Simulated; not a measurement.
# AlN under biaxial strain, [001] free, part 2 of 3

How do the gap, the valleys and the masses of AlN change in a film strained to its substrate, grown along [001]? The cell was relaxed beforehand at this level; its volume lies 2.4 % under that of the starting entry.

DFT r2SCAN, scalar-relativistic, plane waves, PAW; PAW set soft_1.

So far, gap on the ground-state mesh (eV): step 2 (tight relaxation) 5.52; step 4 (band edges, strain +0 %) 5.52; step 6 (band edges, strain -0.5 %) 5.52; step 8 (band edges, strain +0.5 %) 5.39.

## (10) Band edges, strain -1 %

File input.yaml:

```yaml
crystal:
  lattice:
    - [0.0, 1.9981054989, 2.0342664615]
    - [1.9981054989, 0.0, 2.0342664615]
    - [1.9981054989, 1.9981054989, 0.0]
  atoms:
    - { symbol: Al, position: [0.5, 0.5, 0.5] }
    - { symbol: "N", position: [0.0, 0.0, 0.0] }
kpoints:
  mp_grid: { grid: [8, 8, 8] }
hamiltonian:
  xc: r2scan
  pseudopotentials: { kind: paw, paw: { folder: soft_1 } }
scf:
  occupations: { method: gaussian, width: 0.01 }
  n_extra_bands: 8
output:
  eigenvalues: true
  eigenstates:
    kpoints:
      - [0.0, 0.5, 0.5]
      - [0.0, 0.502544067, 0.502544067]
      - [0.002544067, 0.5, 0.502544067]
      - [0.002590109, 0.502590109, 0.5]
      - [0.001798927, 0.501798927, 0.503597854]
      - [-0.001798927, 0.501798927, 0.5]
      - [0.001831483, 0.50363041, 0.501798927]
      - [-0.001831483, 0.499967444, 0.501798927]
      [... 151 more points cut here ...]
basis:
  ecutwfc: 600.0
checkpoint:
  read: start.run
  write: ck
  compress: false
  write_wavefunctions: false
  write_every: 100000
```

The run is started by

```
dft run input.yaml --threads 4 --pin off --max-ram 9216MiB --backend cpu --events-out ev --progress --plain --runs-dir out
```

Numbers of over 12 decimals in the logs are rounded to 6 here.

The log of the run:

```text
[...]
Crystal: 2 atoms, lattice volume = 16.243 Å³
Basis set: ecut = 600 eV, 533 PW (Γ), exchange–correlation on 96×96×96 points (64 copies of the dense FFT grid, shifted against one another)
Bands: 12, of which v1, the nominal top of the filled ones, is band 4 counted from 1 (3 counted from 0)
Symmetry: 16 space group operations
[...]
k-points: 59 of 512
[...]
Fermi energy:    14.112118 eV
[...]
--- Band table (eV; the first three rows and the last of 59) ---
  k-point 0: bands = [-7.2726, 11.2284, 11.2284, 11.3569, 17.9846, 24.0665, 24.3235, 24.3235, ... 4 higher]
  k-point 1: bands = [-6.9441, 9.7392, 11.0409, 11.0989, 18.8464, 23.1910, 24.6105, 24.8110, ... 4 higher]
  k-point 2: bands = [-6.0135, 6.7916, 10.6250, 10.6310, 19.1044, 23.5845, 24.4266, 24.8253, ... 4 higher]
  k-point 58: bands = [-3.0911, 3.5685, 8.4275, 8.4275, 17.0450, 17.3602, 26.7264, 30.4078, ... 4 higher]
[key lines of the parts left out:]
SCF converged after 2 iterations
Free energy (F): -928.151730 eV
```

Elapsed: 1.2 s, on 4 threads of Arm Neoverse V1, shared host; peak memory 0.3 GiB; 4 s of CPU time.

Principal masses from central differences at 0.008 and 0.03 1/Å; none where several bands meet, where no mass tensor could be fitted or where the gap at the point is too small for a parabola. Band extrema:

| band | point | k1 | k2 | k3 | valleys in the zone | degeneracy | E - E_VBM (eV) | direct gap there (eV) | m1 (m_e) | m2 (m_e) | m3 (m_e) | DOS mass of one valley (m_e) | conductivity mass (m_e) | non-parabolicity (1/eV) |
| --- | --- | --- | --- | --- | --- | --- | --- | --- | --- | --- | --- | --- | --- | --- |
| conduction | X | 0 | 0.5 | 0.5 | 2 | 1 | 5.51 | 8.457 | 0.341 | 0.346 | 0.564 | 0.405 | 0.395 | - |
| conduction | X | 0.5 | 0.5 | 0 | 1 | 1 | 5.688 | 8.617 | 0.34 | 0.34 | 0.608 | 0.413 | 0.399 | - |
| valence | Γ | 0 | 0 | 0 | 1 | 1 | 0 | 6.628 | 0.322 | 0.9 | 0.9 | 0.639 | 0.563 | - |

The gap is 5.510 eV, -14 meV against the first member of the series.

## (11) Cell, strain +1 %

The cell differs from the one that the last finished run ended in (a 2.851 → 2.858 Å, b 2.851 → 2.858 Å, c 2.826 → 2.883 Å, α 60.3 → 59.7°, β 60.3 → 59.7°, γ 59.4 → 60.6°).

input.yaml, the sections that differ from step 10:

```yaml
crystal:
  lattice:
    - [0.0, 2.0384712665, 2.0032404987]
    - [2.0384712665, 0.0, 2.0032404987]
    - [2.0384712665, 2.0384712665, 0.0]
  atoms:
    - { symbol: Al, position: [0.5, 0.5, 0.5] }
    - { symbol: "N", position: [0.0, 0.0, 0.0] }
scf:
  occupations: { method: gaussian, width: 0.02 }
output:
  forces: true
  stress: true
  eigenvalues: true
# kpoints, hamiltonian, basis: as in step 10
# checkpoint: removed
```

The log of the run:

```text
[...]
Crystal: 2 atoms, lattice volume = 16.648 Å³
Basis set: ecut = 600 eV, 537 PW (Γ), exchange–correlation on 96×96×96 points (64 copies of the dense FFT grid, shifted against one another)
Bands: 8, of which v1, the nominal top of the filled ones, is band 4 counted from 1 (3 counted from 0)
Symmetry: 16 space group operations
[...]
k-points: 59 of 512
[...]
Free energy (F): -928.152124 eV
[...]
Internal energy: -928.152124 eV  (E = F + TS)
E sigma→0 (E₀):  -928.152124 eV
Fermi energy:    13.593141 eV
[...]
--- Stress (GPa, compression-positive) ---
       -4.792822       0.000000       0.000000
        0.000000      -4.792822      -0.000000
        0.000000       0.000000      -0.019523
  P = ⅓ Tr σ = -3.2017 GPa (-32.017 kbar)
--- Band table (eV; the first three rows and the last of 59) ---
[...]
[key lines of the parts left out:]
SCF converged after 7 iterations
```

Elapsed: 0.77 s, on 4 threads; peak memory 0.32 GiB.

With a free strain of -0.75 %, built into this cell, the stress on the free axis is gone.

## (12) Band edges, strain +1 %

input.yaml, the sections that differ from step 11:

```yaml
scf:
  occupations: { method: gaussian, width: 0.01 }
  n_extra_bands: 8
output:
  eigenvalues: true
  eigenstates:
    kpoints:
      - [0.0, 0.5, 0.5]
      - [0.0, 0.502595462, 0.502595462]
      - [0.002595462, 0.5, 0.502595462]
      - [0.002550605, 0.502550605, 0.5]
      - [0.001835269, 0.501835269, 0.503670538]
      - [-0.001835269, 0.501835269, 0.5]
      - [0.00180355, 0.503638819, 0.501835269]
      - [-0.00180355, 0.500031719, 0.501835269]
      [... 151 more points cut here ...]
checkpoint:
  read: start.run
  write: ck
  compress: false
  write_wavefunctions: false
  write_every: 100000
# crystal, kpoints, hamiltonian, basis: as in step 11
```

The log of the run:

```text
[...]
Crystal: 2 atoms, lattice volume = 16.648 Å³
Basis set: ecut = 600 eV, 537 PW (Γ), exchange–correlation on 96×96×96 points (64 copies of the dense FFT grid, shifted against one another)
Bands: 12, of which v1, the nominal top of the filled ones, is band 4 counted from 1 (3 counted from 0)
Symmetry: 16 space group operations
[...]
k-points: 59 of 512
[...]
Fermi energy:    13.593115 eV
[...]
--- Band table (eV; the first three rows and the last of 59) ---
  k-point 0: bands = [-7.3963, 10.8333, 10.9662, 10.9662, 17.2669, 23.7236, 23.7236, 23.9685, ... 4 higher]
  k-point 1: bands = [-7.0755, 9.3982, 10.7009, 10.7574, 18.1545, 22.7469, 24.1601, 24.3526, ... 4 higher]
  k-point 2: bands = [-6.1685, 6.5004, 10.3046, 10.3055, 18.5267, 23.0082, 23.8945, 24.2902, ... 4 higher]
  k-point 58: bands = [-3.1510, 3.4908, 7.9632, 7.9632, 16.2200, 16.8232, 26.3645, 29.3901, ... 4 higher]
[key lines of the parts left out:]
SCF converged after 2 iterations
Free energy (F): -928.152124 eV
```

Run time: 1.2 s. Hardware: 4 threads; peak memory 0.3 GiB.

Principal masses from central differences at 0.008 and 0.03 1/Å; none where several bands meet, where no mass tensor could be fitted or where the gap at the point is too small for a parabola. Band extrema:

| band | point | k1 | k2 | k3 | valleys in the zone | degeneracy | E - E_VBM (eV) | direct gap there (eV) | m1 (m_e) | m2 (m_e) | m3 (m_e) | DOS mass of one valley (m_e) | conductivity mass (m_e) | non-parabolicity (1/eV) |
| --- | --- | --- | --- | --- | --- | --- | --- | --- | --- | --- | --- | --- | --- | --- |
| conduction | X | 0 | 0.5 | 0.5 | 2 | 1 | 5.413 | 8.168 | 0.333 | 0.338 | 0.577 | 0.402 | 0.39 | - |
| conduction | X | 0.5 | 0.5 | 0 | 1 | 1 | 5.254 | 8.257 | 0.34 | 0.34 | 0.551 | 0.4 | 0.39 | - |
| valence | Γ | 0 | 0 | 0 | 1 | 2 | 0 | 6.301 | - | - | - | - | - | - |

The gap is 5.254 eV, -271 meV against the first member of the series.

## (13) Cell, strain -1.5 %

The cell differs from the one that the last finished run ended in (a 2.858 → 2.850 Å, b 2.858 → 2.850 Å, c 2.883 → 2.811 Å, α 59.7 → 60.4°, β 59.7 → 60.4°, γ 60.6 → 59.1°).

input.yaml, the sections that differ from step 12:

```yaml
crystal:
  lattice:
    - [0.0, 1.988014057, 2.0425913924]
    - [1.988014057, 0.0, 2.0425913924]
    - [1.988014057, 1.988014057, 0.0]
  atoms:
    - { symbol: Al, position: [0.5, 0.5, 0.5] }
    - { symbol: "N", position: [0.0, 0.0, 0.0] }
scf:
  occupations: { method: gaussian, width: 0.02 }
output:
  forces: true
  stress: true
  eigenvalues: true
# kpoints, hamiltonian, basis: as in step 12
# checkpoint: removed
```

The log of the run:

```text
[...]
Crystal: 2 atoms, lattice volume = 16.145 Å³
Basis set: ecut = 600 eV, 533 PW (Γ), exchange–correlation on 96×96×96 points (64 copies of the dense FFT grid, shifted against one another)
Bands: 8, of which v1, the nominal top of the filled ones, is band 4 counted from 1 (3 counted from 0)
Symmetry: 16 space group operations
[...]
k-points: 59 of 512
[...]
Free energy (F): -928.144686 eV
[...]
Internal energy: -928.144686 eV  (E = F + TS)
E sigma→0 (E₀):  -928.144686 eV
Fermi energy:    14.236590 eV
[...]
--- Stress (GPa, compression-positive) ---
        8.386404       0.000000       0.000000
        0.000000       8.386404       0.000000
        0.000000       0.000000       0.018429
  P = ⅓ Tr σ = 5.5971 GPa (55.971 kbar)
--- Band table (eV; the first three rows and the last of 59) ---
[...]
[key lines of the parts left out:]
SCF converged after 7 iterations
```

The job ended after 0.77 s (4 threads; peak memory 0.32 GiB; 2.4 s of CPU time).

With a free strain of +1.20 %, built into this cell, the stress on the free axis is gone.

## (14) Band edges, strain -1.5 %

input.yaml, the sections that differ from step 13:

```yaml
scf:
  occupations: { method: gaussian, width: 0.01 }
  n_extra_bands: 8
output:
  eigenvalues: true
  eigenstates:
    kpoints:
      - [0.0, 0.5, 0.5]
      - [0.0, 0.502531218, 0.502531218]
      - [0.002531218, 0.5, 0.502531218]
      - [0.002600708, 0.502600708, 0.5]
      - [0.001789841, 0.501789841, 0.503579683]
      - [-0.001789841, 0.501789841, 0.5]
      - [0.001838978, 0.50362882, 0.501789841]
      - [-0.001838978, 0.499950863, 0.501789841]
      [... 151 more points cut here ...]
checkpoint:
  read: start.run
  write: ck
  compress: false
  write_wavefunctions: false
  write_every: 100000
# crystal, kpoints, hamiltonian, basis: as in step 13
```

The log of the run:

```text
[...]
Crystal: 2 atoms, lattice volume = 16.145 Å³
Basis set: ecut = 600 eV, 533 PW (Γ), exchange–correlation on 96×96×96 points (64 copies of the dense FFT grid, shifted against one another)
Bands: 12, of which v1, the nominal top of the filled ones, is band 4 counted from 1 (3 counted from 0)
Symmetry: 16 space group operations
[...]
k-points: 59 of 512
[...]
Fermi energy:    14.236585 eV
[...]
--- Band table (eV; the first three rows and the last of 59) ---
  k-point 0: bands = [-7.2433, 11.2927, 11.2927, 11.4830, 18.1532, 24.0895, 24.4796, 24.4796, ... 4 higher]
  k-point 1: bands = [-6.9128, 9.8186, 11.1105, 11.1973, 19.0087, 23.3003, 24.6734, 24.9774, ... 4 higher]
  k-point 2: bands = [-5.9763, 6.8616, 10.7005, 10.7117, 19.2373, 23.7216, 24.4650, 25.0623, ... 4 higher]
  k-point 58: bands = [-3.0843, 3.5861, 8.5453, 8.5453, 17.2636, 17.4972, 26.8110, 30.6658, ... 4 higher]
[key lines of the parts left out:]
SCF converged after 2 iterations
Free energy (F): -928.144686 eV
```

Elapsed: 1.2 s, on 4 threads; peak memory 0.3 GiB; 3.9 s of CPU time.

Principal masses from central differences at 0.008 and 0.03 1/Å; none where several bands meet, where no mass tensor could be fitted or where the gap at the point is too small for a parabola. Band extrema:

| band | point | k1 | k2 | k3 | valleys in the zone | degeneracy | E - E_VBM (eV) | direct gap there (eV) | m1 (m_e) | m2 (m_e) | m3 (m_e) | DOS mass of one valley (m_e) | conductivity mass (m_e) | non-parabolicity (1/eV) |
| --- | --- | --- | --- | --- | --- | --- | --- | --- | --- | --- | --- | --- | --- | --- |
| conduction | X | 0 | 0.5 | 0.5 | 2 | 1 | 5.507 | 8.471 | 0.342 | 0.35 | 0.562 | 0.406 | 0.397 | - |
| conduction | X | 0.5 | 0.5 | 0 | 1 | 1 | 5.781 | 8.718 | 0.34 | 0.34 | 0.602 | 0.411 | 0.398 | - |
| valence | Γ | 0 | 0 | 0 | 1 | 1 | 0 | 6.67 | 0.316 | 0.904 | 0.904 | 0.637 | 0.558 | - |

The gap is 5.507 eV, -17 meV against the first member of the series.

## (15) Cell, strain +1.5 %

The cell differs from the one that the last finished run ended in (a 2.850 → 2.860 Å, b 2.850 → 2.860 Å, c 2.811 → 2.897 Å, α 60.4 → 59.6°, β 60.4 → 59.6°, γ 59.1 → 60.9°).

input.yaml, the sections that differ from step 14:

```yaml
crystal:
  lattice:
    - [0.0, 2.0485627084, 1.9959488487]
    - [2.0485627084, 0.0, 1.9959488487]
    - [2.0485627084, 2.0485627084, 0.0]
  atoms:
    - { symbol: Al, position: [0.5, 0.5, 0.5] }
    - { symbol: "N", position: [0.0, 0.0, 0.0] }
scf:
  occupations: { method: gaussian, width: 0.02 }
output:
  forces: true
  stress: true
  eigenvalues: true
# kpoints, hamiltonian, basis: as in step 14
# checkpoint: removed
```

The log of the run:

```text
[...]
Crystal: 2 atoms, lattice volume = 16.752 Å³
Basis set: ecut = 600 eV, 535 PW (Γ), exchange–correlation on 96×96×96 points (64 copies of the dense FFT grid, shifted against one another)
Bands: 8, of which v1, the nominal top of the filled ones, is band 4 counted from 1 (3 counted from 0)
Symmetry: 16 space group operations
[...]
k-points: 59 of 512
[...]
Free energy (F): -928.146073 eV
[...]
Internal energy: -928.146073 eV  (E = F + TS)
E sigma→0 (E₀):  -928.146073 eV
Fermi energy:    13.463205 eV
[...]
--- Stress (GPa, compression-positive) ---
       -6.954207       0.000000       0.000000
        0.000000      -6.954207       0.000000
        0.000000       0.000000      -0.000355
  P = ⅓ Tr σ = -4.6363 GPa (-46.363 kbar)
--- Band table (eV; the first three rows and the last of 59) ---
[...]
[key lines of the parts left out:]
SCF converged after 7 iterations
```

It took 0.78 s on 4 threads; peak memory 0.32 GiB.

With a free strain of -1.11 %, built into this cell, the stress on the free axis is gone.

## (16) Band edges, strain +1.5 %

input.yaml, the sections that differ from step 15:

```yaml
scf:
  occupations: { method: gaussian, width: 0.01 }
  n_extra_bands: 8
output:
  eigenvalues: true
  eigenstates:
    kpoints:
      - [0.0, 0.5, 0.5]
      - [0.0, 0.502608311, 0.502608311]
      - [0.002608311, 0.5, 0.502608311]
      - [0.002541321, 0.502541321, 0.5]
      - [0.001844354, 0.501844354, 0.503688709]
      - [-0.001844354, 0.501844354, 0.5]
      - [0.001796985, 0.50364134, 0.501844354]
      - [-0.001796985, 0.500047369, 0.501844354]
      [... 151 more points cut here ...]
checkpoint:
  read: start.run
  write: ck
  compress: false
  write_wavefunctions: false
  write_every: 100000
# crystal, kpoints, hamiltonian, basis: as in step 15
```

The log of the run:

```text
[...]
Crystal: 2 atoms, lattice volume = 16.752 Å³
Basis set: ecut = 600 eV, 535 PW (Γ), exchange–correlation on 96×96×96 points (64 copies of the dense FFT grid, shifted against one another)
Bands: 12, of which v1, the nominal top of the filled ones, is band 4 counted from 1 (3 counted from 0)
Symmetry: 16 space group operations
[...]
k-points: 59 of 512
[...]
Fermi energy:    13.463181 eV
[...]
--- Band table (eV; the first three rows and the last of 59) ---
  k-point 0: bands = [-7.4285, 10.6990, 10.8999, 10.8999, 17.0806, 23.5798, 23.5798, 23.9436, ... 4 higher]
  k-point 1: bands = [-7.1097, 9.3075, 10.6020, 10.6858, 17.9746, 22.6353, 24.0009, 24.2875, ... 4 higher]
  k-point 2: bands = [-6.2086, 6.4254, 10.2223, 10.2225, 18.3740, 22.8594, 23.6668, 24.2589, ... 4 higher]
  k-point 58: bands = [-3.1734, 3.4699, 7.8491, 7.8491, 16.0264, 16.6919, 26.2700, 29.1402, ... 4 higher]
[key lines of the parts left out:]
SCF converged after 2 iterations
Free energy (F): -928.146073 eV
```

Run time: 1.2 s. Hardware: 4 threads; peak memory 0.3 GiB; 3.9 s of CPU time.

Principal masses from central differences at 0.008 and 0.03 1/Å; none where several bands meet, where no mass tensor could be fitted or where the gap at the point is too small for a parabola. Band extrema:

| band | point | k1 | k2 | k3 | valleys in the zone | degeneracy | E - E_VBM (eV) | direct gap there (eV) | m1 (m_e) | m2 (m_e) | m3 (m_e) | DOS mass of one valley (m_e) | conductivity mass (m_e) | non-parabolicity (1/eV) |
| --- | --- | --- | --- | --- | --- | --- | --- | --- | --- | --- | --- | --- | --- | --- |
| conduction | X | 0 | 0.5 | 0.5 | 2 | 1 | 5.359 | 8.04 | 0.33 | 0.337 | 0.581 | 0.401 | 0.389 | - |
| conduction | X | 0.5 | 0.5 | 0 | 1 | 1 | 5.127 | 8.177 | 0.341 | 0.341 | 0.542 | 0.398 | 0.389 | - |
| valence | Γ | 0 | 0 | 0 | 1 | 2 | 0 | 6.181 | - | - | - | - | - | - |

The gap is 5.127 eV, -398 meV against the first member of the series.

## (17) Cell, strain -2 %

The cell differs from the one that the last finished run ended in (a 2.860 → 2.850 Å, b 2.860 → 2.850 Å, c 2.897 → 2.797 Å, α 59.6 → 60.6°, β 59.6 → 60.6°, γ 60.9 → 58.8°).

input.yaml, the sections that differ from step 16:

```yaml
crystal:
  lattice:
    - [0.0, 1.977922615, 2.0513433264]
    - [1.977922615, 0.0, 2.0513433264]
    - [1.977922615, 1.977922615, 0.0]
  atoms:
    - { symbol: Al, position: [0.5, 0.5, 0.5] }
    - { symbol: "N", position: [0.0, 0.0, 0.0] }
scf:
  occupations: { method: gaussian, width: 0.02 }
output:
  forces: true
  stress: true
  eigenvalues: true
# kpoints, hamiltonian, basis: as in step 16
# checkpoint: removed
```

The log of the run:

```text
[...]
Crystal: 2 atoms, lattice volume = 16.050 Å³
Basis set: ecut = 600 eV, 533 PW (Γ), exchange–correlation on 96×96×96 points (64 copies of the dense FFT grid, shifted against one another)
Bands: 8, of which v1, the nominal top of the filled ones, is band 4 counted from 1 (3 counted from 0)
Symmetry: 16 space group operations
[...]
k-points: 59 of 512
[...]
Free energy (F): -928.134525 eV
[...]
Internal energy: -928.134525 eV  (E = F + TS)
E sigma→0 (E₀):  -928.134525 eV
Fermi energy:    14.358282 eV
[...]
--- Stress (GPa, compression-positive) ---
       11.527965       0.000000       0.000000
        0.000000      11.527965      -0.000000
        0.000000       0.000000       0.001148
  P = ⅓ Tr σ = 7.6857 GPa (76.857 kbar)
--- Band table (eV; the first three rows and the last of 59) ---
[...]
[key lines of the parts left out:]
SCF converged after 7 iterations
```

Elapsed: 0.78 s, on 4 threads; peak memory 0.32 GiB; 2.5 s of CPU time.

With a free strain of +1.64 %, built into this cell, the stress on the free axis is gone.

(Continued in part 3 of 3.)

[Launcher and loader lines and one remark on files are left out of these logs.]

[Logs are printed without paths, hosts, clocks, repeated set-up lines and the standing remarks that a program may print on its own settings, such as how far it seeks lower states.]

[Hosts, paths, dates, database ids (printed as entryN), source tags and the programs' standing remarks are cut or masked in the printed files.]
